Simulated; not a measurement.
## Anharmonic phonons and stability of AlP (F-43m)

Aim: the vibrations and stability of AlP with thermal and zero-point motion included.

Calculated with an electronic-structure code; DFT LDA, scalar-relativistic, plane waves, PAW; PAW set soft_1.

This is a report of a sequence of runs, with most program output left out.

The database entry behind the starting cell differs from later determinations by our own check (0.1 to 0.3 % short, probably kX units), so it need not match the best structure at ambient conditions.

## (1) Starting point

It takes space group F-43m (No. 216, cubic). The conventional cell has a = 5.451 Å, b = 5.451 Å, c = 5.451 Å, α = 90.00°, β = 90.00°, γ = 90.00°. Nearest to Al lie 4 P at 2.36 Å. Nearest to P lie 4 Al at 2.36 Å. Farther neighbours are not listed.

## (2) Probe on a coarse mesh

A cheap single point shows whether the cell is a metal or an insulator and how far it is from rest; that sets the k-mesh and the occupations of what follows.

Contents of input.yaml:

```yaml
crystal:
  lattice:
    - [0.0, 2.7255, 2.7255]
    - [2.7255, 0.0, 2.7255]
    - [2.7255, 2.7255, 0.0]
  atoms:
    - { symbol: Al, position: [0.0, 0.0, 0.0] }
    - { symbol: P, position: [0.25, 0.25, 0.25] }
kpoints:
  mp_grid: { grid: [6, 6, 6] }
hamiltonian:
  xc: lda
  pseudopotentials: { kind: paw, paw: { folder: soft_1 }, xc_functional: pbe }
scf:
  occupations: { method: gaussian, width: 0.1 }
  lower_state_search: "off"
output:
  forces: true
  stress: true
  eigenvalues: true
```

Launch:

```
$ dft run input.yaml --threads 8 --pin off --max-ram 16384MiB --backend cpu --events-out ev --progress --plain --runs-dir out
```

Wall time 0.28 s (8 threads of Arm Neoverse V1, shared host); peak memory 0.27 GiB; 1.1 s of CPU time.

This step gave:

```
pressure          : -0.7949 GPa
gap on the k-mesh : 1.432 eV
volume per atom   : 20.25 Å³/atom
```

The start is under -0.79 GPa at this level and looks like an insulator or semiconductor on this mesh.

## (3) Relaxation

The vibrations must be taken about the equilibrium of this functional, not about the starting cell, so the structure is relaxed.

input.yaml, the sections that differ from step 2:

```yaml
kpoints:
  mp_grid: { grid: [8, 8, 8] }
scf:
  occupations: { method: gaussian, width: 0.02 }
  lower_state_search: "off"
relax:
  adjacent_minimum: "off"
  f_tol: 0.005
  max_steps: 80
  cell: { stress_tol: 0.05 }
# crystal, hamiltonian, output: as in step 2
```

The job ended after 1.1 s (8 threads; peak memory 0.33 GiB; 6 s of CPU time).

The steps of the relaxation:

| step | energy less that of the first step (eV) | largest force component (eV/Å) | pressure (GPa) | volume (Å³) |
| --- | --- | --- | --- | --- |
| 1 | 0.0000 | 0.0000 | -0.83 | 40.49 |
| 2 | -0.0010 | 0.0000 | -0.22 | 40.21 |
| 3 | -0.0010 | 0.0000 | 0.00 | 40.11 |
| 4* | -0.0010 | 0.0000 | 0.00 | 40.11 |

Relaxation steps marked * repeat the geometry before them on a plane-wave basis chosen anew for their cell, so energy and pressure can jump there.

Forces are held to the 24 operations that the run works with; a distortion that breaks them can't arise in this run.

| conventional cell, symmetrised | before | after | change |
| --- | --- | --- | --- |
| a (Å) | 5.451 | 5.434 | -0.3 % |
| b (Å) | 5.451 | 5.434 | -0.3 % |
| c (Å) | 5.451 | 5.434 | -0.3 % |
| volume (Å³/atom) | 20.25 | 20.06 | -0.9 % |

The relaxed structure:

```xyz
2
Lattice="0.0000 2.7169 2.7169 2.7169 0.0000 2.7169 2.7169 2.7169 0.0000" Properties=species:S:1:pos:R:3 pbc="T T T"
Al    0.0000    0.0000    0.0000
P     1.3585    1.3585    1.3585
```

This step gave:

- pressure: 0.001417 GPa
- gap on the k-mesh: 1.419 eV
- volume per atom: 20.06 Å³/atom

The relaxation ends with a pressure of 0.00 GPa.

## (4) Relaxing to small residual forces and stress

The relaxation is repeated with tighter thresholds on force and stress, since phonons are sensitive to what is left; a change of mesh or smearing in the input moves the cell too.

input.yaml, the sections that differ from step 3:

```yaml
crystal:
  lattice:
    - [0.0, 2.7169490096, 2.7169490096]
    - [2.7169490096, 0.0, 2.7169490096]
    - [2.7169490096, 2.7169490096, 0.0]
  atoms:
    - { symbol: Al, position: [0.0, 0.0, 0.0] }
    - { symbol: P, position: [0.25, 0.25, 0.25] }
scf:
  occupations: { method: fixed }
  lower_state_search: "off"
relax:
  adjacent_minimum: "off"
  f_tol: 0.001
  max_steps: 60
  cell: { stress_tol: 0.01 }
# kpoints, hamiltonian, output: as in step 3
```

Wall time 0.62 s (8 threads); peak memory 0.31 GiB.

Little changed from the start: no atom moved by 0.005 Å and no cell edge by 0.1 %.

Numbers from this step:

| Property | Result |
| --- | --- |
| pressure | 0.001419 GPa |

The residual pressure is 0.0014 GPa, small enough for phonons.

## (5) Sampling the crystal at temperature

Harmonic theory ignores how far atoms move; here frames sampled at temperature supply the forces, and the run stops at an error target or a frame limit.

input.yaml, the sections that differ from step 4:

```yaml
kpoints:
  mp_grid: { grid: [6, 6, 6] }
output:
  stress: true
  eigenvalues: true
phonons:
  method: fd
  dielectric: false
  supercell: [2, 2, 2]
  temperatures: { t_max: 1000, t_step: 50 }
  qpath:
    path:
      - [[0.0, 0.0, 0.0], [-0.5, -0.5, 0.0], [-0.375, -0.375, 0.25]]
      - [[-0.375, 0.0, 0.375], [0.0, 0.0, 0.0], [0.0, 0.0, 0.5], [-0.5, -0.25, 0.25], [-0.5, -0.5, 0.0]]
    npoints: 10
  self_consistent:
    temperatures: [100.0, 300.0, 600.0]
    max_frames: 96
    max_frequency_error: 3.0
# crystal, hamiltonian, scf: as in step 4
# relax: removed
```

Wall time 2.3 min (8 threads); peak memory 1 GiB; 17 min of CPU time.

This step gave:

```
point group                     : -43m
frames solved                   : 32
pressure of the lattice at rest : 0.03979 GPa
```

100 K; each column in its own order of rank; one wavevector of each set of like ones; translations left out; no LO-TO term. Modes at 100K, by row:

| q1 | q2 | q3 | rank | harmonic (cm⁻¹) | gaussian (cm⁻¹) | gaussian error (cm⁻¹) | hessian (cm⁻¹) | hessian error (cm⁻¹) | path integral (cm⁻¹) | path integral error (cm⁻¹) |
| --- | --- | --- | --- | --- | --- | --- | --- | --- | --- | --- |
| 0 | 0 | 0 | 1 | 440.3 | 440.1 | 0.1 | 436.2 | 0.2 | 436 | 0.7 |
| 0 | 0 | 0 | 2 | 440.3 | 440.1 | 0.1 | 436.2 | 0.2 | 436 | 0.7 |
| 0 | 0 | 0 | 3 | 440.3 | 440.1 | 0.1 | 436.2 | 0.2 | 436 | 0.7 |
| 0 | 0 | 0.5 | 1 | 101.7 | 100.4 | 0.1 | 100 | 0.1 | 100 | 0.1 |
| 0 | 0 | 0.5 | 2 | 101.7 | 100.4 | 0.1 | 100 | 0.1 | 100 | 0.1 |
| 0 | 0 | 0.5 | 3 | 336.3 | 335.1 | 0.1 | 333.8 | 0.5 | 333.8 | 0.3 |
| 0 | 0 | 0.5 | 4 | 402.9 | 403.7 | 0.1 | 401.7 | 0.3 | 401.6 | 0.3 |
| 0 | 0 | 0.5 | 5 | 426.9 | 427.3 | 0.1 | 424 | 0.1 | 424.1 | 0.4 |
| 0 | 0 | 0.5 | 6 | 426.9 | 427.3 | 0.1 | 424 | 0.1 | 424.1 | 0.4 |
| 0 | 0.5 | 0.5 | 1 | 138.1 | 136.4 | 0.1 | 135.8 | 0.1 | 135.8 | 0.1 |
| 0 | 0.5 | 0.5 | 2 | 138.1 | 136.4 | 0.1 | 135.8 | 0.1 | 135.8 | 0.1 |
| 0 | 0.5 | 0.5 | 3 | 352.8 | 352.7 | 0.1 | 351.3 | 0.1 | 351 | 0.3 |
| 0 | 0.5 | 0.5 | 4 | 412.8 | 412.3 | 0.2 | 410.7 | 0.4 | 410.5 | 0.3 |
| 0 | 0.5 | 0.5 | 5 | 412.8 | 414 | 0.2 | 411.2 | 0.2 | 411.2 | 0.4 |
| 0 | 0.5 | 0.5 | 6 | 413.1 | 414 | 0.2 | 411.2 | 0.2 | 411.2 | 0.4 |

300 K; each column in its own order of rank; one wavevector of each set of like ones; translations left out; no LO-TO term. Modes at 300K, by row:

| q1 | q2 | q3 | rank | harmonic (cm⁻¹) | gaussian (cm⁻¹) | gaussian error (cm⁻¹) | hessian (cm⁻¹) | hessian error (cm⁻¹) | path integral (cm⁻¹) | path integral error (cm⁻¹) |
| --- | --- | --- | --- | --- | --- | --- | --- | --- | --- | --- |
| 0 | 0 | 0 | 1 | 440.3 | 438 | 0.2 | 429.5 | 0.3 | 428.6 | 0.6 |
| 0 | 0 | 0 | 2 | 440.3 | 438 | 0.2 | 429.5 | 0.3 | 428.6 | 0.6 |
| 0 | 0 | 0 | 3 | 440.3 | 438 | 0.2 | 429.5 | 0.3 | 428.6 | 0.6 |
| 0 | 0 | 0.5 | 1 | 101.7 | 100.5 | 0.1 | 99.7 | 0.1 | 99.6 | 0.1 |
| 0 | 0 | 0.5 | 2 | 101.7 | 100.5 | 0.1 | 99.7 | 0.1 | 99.6 | 0.1 |
| 0 | 0 | 0.5 | 3 | 336.3 | 333.9 | 0.2 | 331.2 | 0.2 | 331 | 0.4 |
| 0 | 0 | 0.5 | 4 | 402.9 | 401.7 | 0.1 | 397.6 | 0.3 | 397.3 | 0.4 |
| 0 | 0 | 0.5 | 5 | 426.9 | 425.3 | 0.1 | 418.5 | 0.2 | 418.2 | 0.5 |
| 0 | 0 | 0.5 | 6 | 426.9 | 425.3 | 0.1 | 418.5 | 0.2 | 418.2 | 0.5 |
| 0 | 0.5 | 0.5 | 1 | 138.1 | 137.1 | 0.1 | 135.6 | 0.1 | 135.5 | 0.1 |
| 0 | 0.5 | 0.5 | 2 | 138.1 | 137.1 | 0.1 | 135.6 | 0.1 | 135.5 | 0.1 |
| 0 | 0.5 | 0.5 | 3 | 352.8 | 351.5 | 0.2 | 348.5 | 0.2 | 348.6 | 0.6 |
| 0 | 0.5 | 0.5 | 4 | 412.8 | 410 | 0.2 | 406.3 | 0.3 | 405.8 | 0.3 |
| 0 | 0.5 | 0.5 | 5 | 412.8 | 412 | 0.1 | 406.3 | 0.3 | 405.8 | 0.3 |
| 0 | 0.5 | 0.5 | 6 | 413.1 | 412 | 0.1 | 406.6 | 0.2 | 406.1 | 0.4 |

600 K; each column in its own order of rank; one wavevector of each set of like ones; translations left out; no LO-TO term. Modes at 600K, by row:

| q1 | q2 | q3 | rank | harmonic (cm⁻¹) | gaussian (cm⁻¹) | gaussian error (cm⁻¹) | hessian (cm⁻¹) | hessian error (cm⁻¹) | path integral (cm⁻¹) | path integral error (cm⁻¹) |
| --- | --- | --- | --- | --- | --- | --- | --- | --- | --- | --- |
| 0 | 0 | 0 | 1 | 440.3 | 435.1 | 0.2 | 419.1 | 0.4 | 415.2 | 1.8 |
| 0 | 0 | 0 | 2 | 440.3 | 435.1 | 0.2 | 419.1 | 0.4 | 415.2 | 1.8 |
| 0 | 0 | 0 | 3 | 440.3 | 435.1 | 0.2 | 419.1 | 0.4 | 415.2 | 1.8 |
| 0 | 0 | 0.5 | 1 | 101.7 | 100.1 | 0.3 | 98.4 | 0.3 | 98.2 | 0.3 |
| 0 | 0 | 0.5 | 2 | 101.7 | 100.1 | 0.3 | 98.4 | 0.3 | 98.2 | 0.3 |
| 0 | 0 | 0.5 | 3 | 336.3 | 331.8 | 0.5 | 326.6 | 0.5 | 325.6 | 0.7 |
| 0 | 0 | 0.5 | 4 | 402.9 | 399.8 | 0.5 | 392.1 | 0.6 | 390.6 | 0.7 |
| 0 | 0 | 0.5 | 5 | 426.9 | 422.7 | 0.2 | 409.8 | 0.4 | 408.2 | 0.8 |
| 0 | 0 | 0.5 | 6 | 426.9 | 422.7 | 0.2 | 409.8 | 0.4 | 408.2 | 0.8 |
| 0 | 0.5 | 0.5 | 1 | 138.1 | 136.9 | 0.5 | 134 | 0.5 | 134.1 | 0.2 |
| 0 | 0.5 | 0.5 | 2 | 138.1 | 136.9 | 0.5 | 134 | 0.5 | 134.1 | 0.2 |
| 0 | 0.5 | 0.5 | 3 | 352.8 | 349.7 | 0.8 | 344 | 0.9 | 343.8 | 0.5 |
| 0 | 0.5 | 0.5 | 4 | 412.8 | 407.3 | 0.8 | 399 | 0.3 | 398.2 | 0.6 |
| 0 | 0.5 | 0.5 | 5 | 412.8 | 410 | 0.2 | 399 | 0.3 | 398.2 | 0.6 |
| 0 | 0.5 | 0.5 | 6 | 413.1 | 410 | 0.2 | 400.8 | 0.9 | 399.8 | 0.9 |

By temperature, by row:

| T (K) | verdict | pressure (GPa) | error (GPa) | vibrational free energy (eV/cell) | entropy (J/mol-cell/K) | free energy beyond the Gaussian (eV/cell) | mean-square displacement of the first Al, sum over three axes, rings (Å²) | rings doubtful |
| --- | --- | --- | --- | --- | --- | --- | --- | --- |
| 100 | stable | 0.3995 | 0.0097 | 0.1059 | 9.628 | -1.40e-4 | 0.0102 | false |
| 300 | stable | 0.3576 | 0.0056 | 0.05415 | 39.29 | -5.79e-4 | 0.02255 | false |
| 600 | stable | 0.472 | 0.018 | -0.1174 | 68.45 | -0.00258 | 0.04444 | false |

The lowest frequency on the supercell's wavevectors (translations apart) by temperature:

| temperature (K) | harmonic (cm⁻¹) | gaussian (cm⁻¹) | hessian (cm⁻¹) | path integral (cm⁻¹) |
| --- | --- | --- | --- | --- |
| 100 | 102 | 100 | 100 | 100 |
| 300 | 102 | 100 | 99.7 | 99.6 |
| 600 | 102 | 100 | 98.4 | 98.2 |

Free-energy Hessian at 600 K, interpolated by phonopy, no LO-TO term. The phonon branches at the labelled points (cm⁻¹):

| point | branch 1 | branch 2 | branch 3 | branch 4 | branch 5 | branch 6 |
| --- | --- | --- | --- | --- | --- | --- |
| Γ | 0 | 0 | 0 | 419 | 419 | 419 |
| halfway | 95 | 95 | 223 | 410 | 410 | 422 |
| X | 134 | 134 | 344 | 399 | 399 | 401 |
| halfway | 132 | 159 | 338 | 381 | 400 | 415 |
| U | 124 | 200 | 324 | 363 | 402 | 424 |
| jump to K | 124 | 200 | 324 | 363 | 402 | 424 |
| halfway | 75 | 132 | 226 | 409 | 413 | 419 |
| Γ | 0 | 0 | 0 | 419 | 419 | 419 |
| halfway | 69 | 69 | 208 | 415 | 415 | 418 |
| L | 98 | 98 | 327 | 392 | 410 | 410 |
| halfway | 117 | 177 | 314 | 371 | 407 | 422 |
| W | 160 | 192 | 325 | 352 | 407 | 423 |
| halfway | 147 | 163 | 334 | 371 | 403 | 418 |
| X | 134 | 134 | 344 | 399 | 399 | 401 |

On this path the spectrum ends at 427 cm⁻¹ (between K and Γ). No branch goes imaginary on this path.

## (6) Outcome

* 100 K: stable; softest mode 100 cm⁻¹ (harmonic 102); pressure 0.400 GPa
* 300 K: stable; softest mode 99.7 cm⁻¹ (harmonic 102); pressure 0.358 GPa
* 600 K: stable; softest mode 98.4 cm⁻¹ (harmonic 102); pressure 0.472 GPa

What this shows: At fixed cell AlP is judged stable at 100 K, stable at 300 K and stable at 600 K. The crystal is harmonically stable on these wavevectors; at fixed cell its lowest frequency is 102 cm⁻¹ in the harmonic picture and 98.4 cm⁻¹ from the free energy at 600 K. At 600 K the largest relative shift among harmonically stable modes above 20 cm⁻¹ that exceeds three times its error is at q = (0, 0, 0): 440 cm⁻¹ becomes 419 ± 0.4 cm⁻¹, matching modes by rank. The pressure column includes 0.040 GPa of the lattice at rest on the supercell's coarser k-mesh; in the Gaussian the ions' motion adds +0.43 GPa at 600 K, from the supercell's own modes alone. The cell is held fixed, the 16-atom supercell samples only its own wavevectors, and LO–TO splitting and linewidths are not included; the verdicts are statistical. The PAW files were made for PBE and are used here under another functional, for which the program regenerates the frozen cores.

[Logs are printed without paths, hosts, clocks, repeated set-up lines and the standing remarks that a program may print on its own settings, such as how far it seeks lower states.]

[Hosts, paths, dates, database ids (printed as entryN), source tags and the programs' standing remarks are cut or masked in the printed files.]

[A step with changed settings may run another functional than the one named; its input shows which.]
